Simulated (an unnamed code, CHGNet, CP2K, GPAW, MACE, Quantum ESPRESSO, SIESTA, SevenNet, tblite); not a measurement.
# MgAl2C2 (P-3m1) (90 atoms): one structure in several programs

How near do other programs and methods come to a plane-wave reference for MgAl2C2 (P-3m1) (90 atoms)? A plane-wave run serves as the reference.

Main program and level: Quantum ESPRESSO 7.5; Kohn-Sham DFT, PBE, SSSP efficiency 1.3.0 pseudopotentials, plane waves.

**1. The structure**

The cell holds 90 atoms: 18 Mg, 36 Al and 36 C. Cell: a = 10.131 Å, b = 10.131 Å, c = 11.634 Å, α = 90.0°, β = 90.0°, γ = 120.0°. It derives from MgAl2C2 (P-3m1), repeated 3×3×2. MgAl2C2, space group P-3m1, structure from the Crystallography Open Database, 3 x 3 x 2 conventional cells; every coordinate displaced by a Gaussian of 0.01 Å. Then every atom was moved at random, 0.05 Å r.m.s. a Cartesian component.

**2. Reference: Quantum ESPRESSO, plane waves**

File pw.in:

```
&control
  calculation = 'scf'
  pseudo_dir = './pseudo'
  outdir = './tmp'
  disk_io = 'none'
  tprnfor = .true.
  tstress = .true.
/
&system
  ibrav = 0
  nat = 90
  ntyp = 3
  ecutwfc = 45
  ecutrho = 360
  nosym = .true.
  occupations = 'smearing'
  smearing = 'fd'
  degauss = 0.003675
/
&electrons
  conv_thr = 4.5e-07
  electron_maxstep = 100
  mixing_beta = 0.2
  mixing_mode = 'local-TF'
  diagonalization = 'david'
/
ATOMIC_SPECIES
Mg 24.305 Mg.upf
Al 26.982 Al.upf
C 12.011 C.upf
CELL_PARAMETERS angstrom
10.13100 0.00000 0.00000
-5.06550 8.77370 0.00000
0.00000 0.00000 11.63400
ATOMIC_POSITIONS crystal
Mg 0.00131 0.99515 0.00119
Al 0.11553 0.21942 0.18463
Al 0.23121 0.11625 0.31749
C 0.10720 0.21629 0.37481
C 0.21734 0.11656 0.12707
Mg 0.99653 0.00601 0.49577
Al 0.10679 0.22520 0.68624
Al 0.22095 0.11450 0.80952
C 0.11056 0.22028 0.87648
C 0.21998 0.09898 0.63394
Mg 0.99991 0.33203 0.99667
Al 0.11245 0.55194 0.17732
[... 74 atom lines left out ...]
Al 0.77931 0.89211 0.69074
Al 0.88932 0.78124 0.81421
C 0.78783 0.89524 0.85995
C 0.89427 0.78135 0.63155
K_POINTS gamma
```

Started as:

```bash
> OMP_NUM_THREADS=1 mpirun -np 2 pw.x -in pw.in > output.txt
```

What it wrote:

```text
Program PWSCF
     gamma-point specific algorithms are used
     Parallelization info
     sticks:   dense  smooth     PW     G-vecs:    dense   smooth      PW
     Min        4536    2271    572               402413   142327   17809
     Max        4537    2272    575               402416   142328   17812
     Sum        9073    4543   1147               804829   284655   35621
     bravais-lattice index     =            0
     lattice parameter (alat)  =      19.1448  a.u.
     unit-cell volume          =    6978.4787 (a.u.)^3
     number of atoms/cell      =           90
     number of atomic types    =            3
     number of electrons       =       288.00
     number of Kohn-Sham states=          173
     kinetic-energy cutoff     =      45.0000  Ry
[... lines left out ...]
     scf convergence threshold =      4.5E-07
[... lines left out ...]
     number of k points=     1  Fermi-Dirac smearing, width (Ry)=  0.0037
[... lines left out ...]
     total energy              =   -2692.96126933 Ry
[... lines left out ...]
     total energy              =   -2687.83124857 Ry
[... lines left out ...]
     total energy              =   -2690.16408676 Ry
[... lines left out ...]
     total energy              =   -2690.13473486 Ry
[... lines left out ...]
     total energy              =   -2690.13473413 Ry
[... lines left out ...]
    -4.0897  -4.0538  -3.9995  -3.9252  -3.8537  -3.7454  -3.7123  -3.0128
    -2.7966  -2.6940  -2.6854  -2.6699  -2.6429  -2.4934  -2.4766  -2.4086
[...]
10.2865  10.3230  10.3592  10.3897  10.4529  10.4910  10.9311  11.1856
    11.2482  11.2899  11.3849  11.3989  11.5076  11.5456  11.5659  11.5933
    11.6478  11.7268  11.7436  12.0192  12.2029
     the Fermi energy is     8.7449 ev
!    total energy              =   -2690.13473435 Ry
     total all-electron energy =    -27437.758150 Ry
     estimated scf accuracy    <       0.00000005 Ry
     smearing contrib. (-TS)   =      -0.00000001 Ry
     internal energy E=F+TS    =   -2690.13473434 Ry
     The total energy is F=E-TS. E is the sum of the following terms:
     one-electron contribution =     118.57539771 Ry
     hartree contribution      =     115.86049147 Ry
     xc contribution           =    -294.44992821 Ry
     ewald contribution        =    -595.96684547 Ry
     one-center paw contrib.   =   -2034.15384984 Ry
     convergence has been achieved in  20 iterations
     Forces acting on atoms (cartesian axes, Ry/au):
     atom    1 type  1   force =    -0.00842979    0.00768894   -0.00949475
     atom    2 type  2   force =    -0.06724038   -0.01568649   -0.07645006
     atom    3 type  2   force =    -0.04924184   -0.00918571    0.12431964
[...]
atom   89 type  3   force =    -0.05268677   -0.00672905   -0.00979315
     atom   90 type  3   force =    -0.01943928   -0.00841364    0.06279941
     Total force =     0.891921     Total SCF correction =     0.000183
     Computing stress (Cartesian axis) and pressure
          total   stress  (Ry/bohr**3)                   (kbar)     P=       36.56
   0.00037733  -0.00000592  -0.00002035           55.51       -0.87       -2.99
  -0.00000592   0.00041069   0.00001747           -0.87       60.41        2.57
  -0.00002035   0.00001747  -0.00004252           -2.99        2.57       -6.25
     Message from routine punch:
     Nothing written, as per user request (disk_io='none')
```

Elapsed: 3.9 min, on 2 MPI ranks of Arm Neoverse V2, shared host; peak memory 2.4 GiB; 7.8 min of CPU time.

Banners, paths, timers and routine set-up lines are dropped from the logs unmarked, and long logs keep their key lines alone; longer cuts are marked.

Numbers from this run:

* r.m.s. force component: 1.396 eV/Å
* longest force: 4.979 eV/Å
* pressure: 3.656 GPa
* gap (highest filled to lowest empty level): 1.814 eV

**3. Local order**

g(r), total and by pair (bins of 0.2 Å):

| r (Å) | total | Al-Al | Al-C | Al-Mg | C-C | C-Mg | Mg-Mg |
| --- | --- | --- | --- | --- | --- | --- | --- |
| 1.90 | 0.71 | 0.00 | 2.21 | 0.00 | 0.00 | 0.00 | 0.00 |
| 2.10 | 2.46 | 0.00 | 7.72 | 0.00 | 0.00 | 0.00 | 0.00 |
| 2.30 | 0.90 | 1.85 | 0.77 | 0.00 | 0.00 | 2.27 | 0.00 |
| 2.50 | 1.95 | 3.97 | 0.00 | 0.00 | 0.00 | 8.20 | 0.00 |
| 2.70 | 0.16 | 0.00 | 0.00 | 0.25 | 0.00 | 0.73 | 0.00 |
| 2.90 | 1.11 | 0.00 | 0.00 | 6.95 | 0.00 | 0.00 | 0.00 |
| 3.10 | 0.16 | 0.13 | 0.00 | 0.81 | 0.07 | 0.00 | 0.00 |
| 3.30 | 1.84 | 3.88 | 0.00 | 0.00 | 5.55 | 0.00 | 8.20 |
| 3.50 | 1.21 | 2.02 | 0.05 | 0.00 | 4.46 | 0.00 | 3.83 |
| 3.70 | 0.50 | 0.00 | 0.78 | 0.00 | 1.54 | 0.00 | 0.00 |
| 3.90 | 1.46 | 0.00 | 4.46 | 0.16 | 0.00 | 0.00 | 0.00 |
| 4.10 | 1.78 | 1.42 | 2.07 | 3.31 | 0.00 | 2.26 | 0.00 |
| 4.30 | 0.55 | 0.56 | 0.00 | 1.27 | 0.00 | 1.62 | 0.00 |
| 4.50 | 0.46 | 0.00 | 0.00 | 2.65 | 0.00 | 0.25 | 0.00 |
| 4.70 | 0.71 | 0.88 | 0.00 | 0.09 | 0.96 | 2.52 | 0.00 |
| 4.90 | 0.76 | 0.62 | 1.09 | 0.00 | 1.61 | 0.35 | 0.00 |
| 5.10 | 0.99 | 0.05 | 2.92 | 0.02 | 0.32 | 0.00 | 0.00 |
| 5.30 | 1.50 | 1.70 | 1.34 | 2.03 | 0.00 | 2.92 | 0.00 |
| 5.50 | 1.09 | 0.64 | 0.88 | 2.58 | 0.00 | 1.81 | 0.00 |
| 5.70 | 1.01 | 0.99 | 0.16 | 2.16 | 1.36 | 1.08 | 1.61 |
| 5.90 | 1.40 | 2.65 | 0.00 | 0.00 | 4.26 | 0.94 | 3.67 |
| 6.10 | 0.44 | 0.03 | 0.75 | 0.23 | 0.97 | 0.02 | 0.07 |
| 6.30 | 0.85 | 0.00 | 1.23 | 2.85 | 0.00 | 0.00 | 0.00 |
| 6.50 | 0.37 | 0.19 | 0.60 | 0.37 | 0.22 | 0.27 | 0.35 |
| 6.70 | 2.15 | 4.53 | 0.62 | 0.00 | 3.30 | 2.54 | 7.25 |
| 6.90 | 1.04 | 1.30 | 1.79 | 0.00 | 1.01 | 0.26 | 1.46 |
| 7.10 | 1.21 | 0.86 | 2.64 | 0.02 | 0.00 | 1.40 | 0.00 |
| 7.30 | 0.89 | 0.48 | 1.05 | 1.71 | 0.02 | 1.24 | 0.00 |

Bonds by pair of elements; cutoffs follow the first minimum of g(r), held within bounds set by covalent radii, and pairs that aren't listed don't count as bonded (cutoffs were set anew for this text, so counts can differ from the run's own analysis):

| pair A-B | cutoff (Å) | bonds | mean length (Å) | spread (Å) | shortest (Å) | B about A | A about B |
| --- | --- | --- | --- | --- | --- | --- | --- |
| Al-C | 2.62 | 144 | 2.07 | 0.075 | 1.92 | 4 | 4 |
| C-Mg | 2.89 | 108 | 2.48 | 0.078 | 2.31 | 3 | 6 |

How many atoms have how many bonded neighbours:

| element | mean | 4 | 6 | 7 |
| --- | --- | --- | --- | --- |
| Al | 4 | 36 | 0 | 0 |
| C | 7 | 0 | 0 | 36 |
| Mg | 6 | 0 | 18 | 0 |

**4. What was run beside it**

The programs:
- CHGNet: machine-learned potential, published weights.
- CP2K 2026.2: Gaussian basis with GTH pseudopotentials and a plane-wave density; labels give functional, basis (MOLOPT sets; SR short-range, UZH the newer set with its own potentials), grid cutoff/relative cutoff and solver (OT: orbital transformation; TRS4, TC2, SIGN: linear-scaling purification with its sparsity filter), or its built-in tight binding.
- GPAW 26.7.0: PAW with atomic orbitals (LCAO), plane waves or a real-space grid of spacing h.
- MACE: machine-learned potential, published weights.
- Quantum ESPRESSO 7.5: plane waves; labels (QE) give functional, pseudopotential set and cutoffs of waves/density.
- SIESTA 5.4.2: numerical atomic orbitals, whose automatically made sets are far from complete, with PseudoDojo norm-conserving potentials that we converted to its format (checked against plane waves on the same files for H, C, O, Si, Ge and Ca alone); labels give functional, basis size, energy shift and mesh cutoff.
- SevenNet: machine-learned potential, published weights.
- tblite 0.8.0: extended tight binding, driven from Python.

All use the same cell and atoms; the electronic-structure runs use the same k-mesh, and an electronic temperature of 580 K (0.05 eV) where levels are smeared.

Differences are against the plane-wave reference, forces as r.m.s. over components; share is that over the reference's r.m.s. force, slope the least-squares factor from reference forces to these. Total energies of different programs have different zeros and aren't compared.

```
                                                    run  Δ force, r.m.s. (meV/Å)  share (%)  slope  Δ pressure (GPa)  Δ gap (eV)  cores  CPU time  memory (GiB)
                                              reference                        -          -      -                 -           -      2   7.8 min           2.4
                                 CHGNet 0.3.0 potential                      563       40.3  0.657            -0.857           -      1         -             -
        CP2K PBE, DZVP-UZH, 1200/50 Ry, diagonalisation                      203       14.6  1.002             0.103     -0.0415      2         -             -
CP2K PBE, DZVP-UZH, 600/50 Ry, diagonalisation (coarse)                      368       26.4  1.002             0.157     -0.0518      4         -             -
                            GPAW LDA, LCAO dzp, h 0.2 Å                     20.6       1.48  0.998                 -     -0.0958      1         -             -
                            GPAW PBE, LCAO dzp, h 0.2 Å                     82.7       5.93  1.005                 -     -0.0217      1         -             -
               GPAW PBE, LCAO sz(dzp), h 0.2 Å (coarse)                      549       39.3  1.228                 -       0.106      1         -             -
              GPAW PBE, LCAO szp(dzp), h 0.2 Å (coarse)                     88.2       6.32  1.035                 -      -0.106      1         -             -
                            MACE MPA-0 medium potential                      224       16.1  0.874            -0.224           -      1         -             -
                            QE PBE, gbrv-1.5, 40/200 Ry                     9.70      0.695  0.996           -0.0394      0.0089      2   3.9 min           1.1
         QE PBE, sssp-1.3.0-efficiency, 45/360 Ry, paro                    0.111     0.0079  1.000           -0.0027     -2.0e-4      4    10 min           2.8
    SIESTA PBE, DZ, shift 0.01 Ry, mesh 500 Ry (coarse)                      501       35.9  1.145              8.80       0.197      2         -             -
            SIESTA PBE, DZP, shift 0.01 Ry, mesh 500 Ry                     91.6       6.57  1.029              3.13     -0.0865      2         -             -
                                SevenNet l3i5 potential                      226       16.2  0.875            -0.540           -      1         -             -
                                        tblite GFN1-xTB                      574       41.2  0.893              27.9           -      1         -             -
```

Rows marked coarse were listed beforehand as settings not expected to be converged; some can still land near the reference.

CPU time is summed over cores on a shared host, where runs went side by side, so it is rough. Memory under MPI is the largest rank's times the ranks.

Mean charges by element (e), by run and scheme:

```
                                            run     scheme     Mg     Al      C
CP2K PBE, DZVP-UZH, 1200/50 Ry, diagonalisation   Mulliken  +0.88  +0.28  -0.72
CP2K PBE, DZVP-UZH, 1200/50 Ry, diagonalisation  Hirshfeld  +0.39  +0.19  -0.38
    SIESTA PBE, DZP, shift 0.01 Ry, mesh 500 Ry  Hirshfeld  +0.36  +0.16  -0.34
                                tblite GFN1-xTB   Mulliken  +0.42  +0.30  -0.52
```

Within one program, basis, potentials and functional, energies share a zero. Each run against its twin at the usual cutoff or grid and solver:

```csv
run,twin,Δ energy (meV/atom),"Δ force, r.m.s. (meV/Å)",CPU time over the twin's
"CP2K PBE, DZVP-UZH, 600/50 Ry, diagonalisation","DZVP-UZH, 1200/50 Ry, diagonalisation",-14.5,386,-
"QE PBE, sssp-1.3.0-efficiency, 45/360 Ry, paro","sssp-1.3.0-efficiency, 45/360 Ry",0,0.111,1.3 (this twin ran on 2 cores)
```

**5. Results**

```
reference r.m.s. force component                       : 1.40 eV/Å
nearest in forces                                      : QE PBE, sssp-1.3.0-efficiency, 45/360 Ry, paro, 0.0079 %
farthest in forces                                     : tblite GFN1-xTB, 41 %
```

PBE on plane waves or a grid with other potentials, cutoffs or grids, coarse settings apart, differs from the reference by 0.69 % (QE PBE, gbrv-1.5, 40/200 Ry) of the r.m.s. force; this holds the reference's own error, so differences of a few per cent don't tell which side is nearer the exact PBE result. With the reference's own potentials and cutoffs, another solver or threshold moves forces by 0.0079 % (QE PBE, sssp-1.3.0-efficiency, 45/360 Ry, paro). The PBE runs in local orbitals, coarse settings apart, differ by 5.9 % (GPAW PBE, LCAO dzp, h 0.2 Å) to 15 % (CP2K PBE, DZVP-UZH, 1200/50 Ry, diagonalisation); basis, grid and potentials can all enter. Tight binding differs by 41 % (tblite GFN1-xTB); it is another model, with fitted parameters of its own, and the xTB methods hold dispersion. Machine-learned potentials differ by 16 % (MACE MPA-0 medium potential) to 40 % (CHGNet 0.3.0 potential); they were trained on other programs' data. Among those trained on PBE data the slope goes as low as 0.66, which softening far from their training structures can give, though the reference's k-sampling is untested too. Rows with another functional or a dispersion term differ by 1.5 % (GPAW LDA, LCAO dzp, h 0.2 Å), which mixes the change of model with differences of basis and potentials. Runs with settings chosen to be coarse differ by 6.3 % (GPAW PBE, LCAO szp(dzp), h 0.2 Å) to 39 % (GPAW PBE, LCAO sz(dzp), h 0.2 Å), their programs' other errors included. QE PBE, gbrv-1.5, 40/200 Ry comes at 0.69 % in 3.9 min against 7.8 min. GPAW PBE, LCAO sz(dzp), h 0.2 Å stiffens the forces by a factor of 1.23 while following their directions (correlation 0.968); the slopes of the 4 GPAW runs lie between 1.00 and 1.23. At the same functional, gaps differ from the reference's 1.81 eV by between -0.11 and +0.20 eV. These are spacings on the run's k-points, which needn't hold the band edges. In pressure, SIESTA PBE, DZ, shift 0.01 Ry, mesh 500 Ry misses by +8.8 GPa, at the same functional. Charges hang on model, scheme and program or settings: among these rows the mean for Mg runs from +0.36 to +0.88 e. In the reference: filled and empty levels are parted by 1.81 eV on the run's k-points; the mesh holds the band edges only if they fold onto it, so the gap at this level can be narrower or closed, while semilocal functionals tend to narrow gaps against experiment. In the reference: for some of the pairs, g(r) has its first main peak near 2.43 Å (Al-Al), 2.06 Å (Al-C), 2.92 Å (Al-Mg), 3.38 Å (C-C), 2.47 Å (C-Mg) and 3.37 Å (Mg-Mg). Periodic xTB results under one method name differ between programs and library versions. The potentials hold different valence shells: 288 electrons in the reference, 432 in GPAW, 432 in CP2K with DZVP-UZH, 432 in SIESTA and 432 in Quantum ESPRESSO with GBRV; this bears on differences. The reference's pressure holds the uncorrected Pulay stress of its 45 Ry basis, so small pressure differences, and their order, may be the reference's own error. Machine-learned potentials mimic data converged in k, so the reference's own k-point error enters their differences. The reference's stress is far from hydrostatic: its diagonal is 5.6, 6.0, -0.6 GPa, compression counted positive. The published positions, changed by the recipe (random displacements or longer bonds to H), lie far from the minimum at this level of theory. The reference's pressure of 3.7 GPa belongs to a cell and atoms that aren't relaxed at this level. The electronic-structure runs sample only Γ, in a cell whose shortest periodic width is 9 Å.

[Also dropped from logs without a mark: logging warnings of Python, and SIESTA's first energy breakdown and zero terms.]

[Logs are printed without paths, hosts, clocks, repeated set-up lines and the standing remarks that a program may print on its own settings, such as how far it seeks lower states.]

[Hosts, paths, dates, database ids (printed as entryN), source tags and the programs' standing remarks are cut or masked in the printed files.]
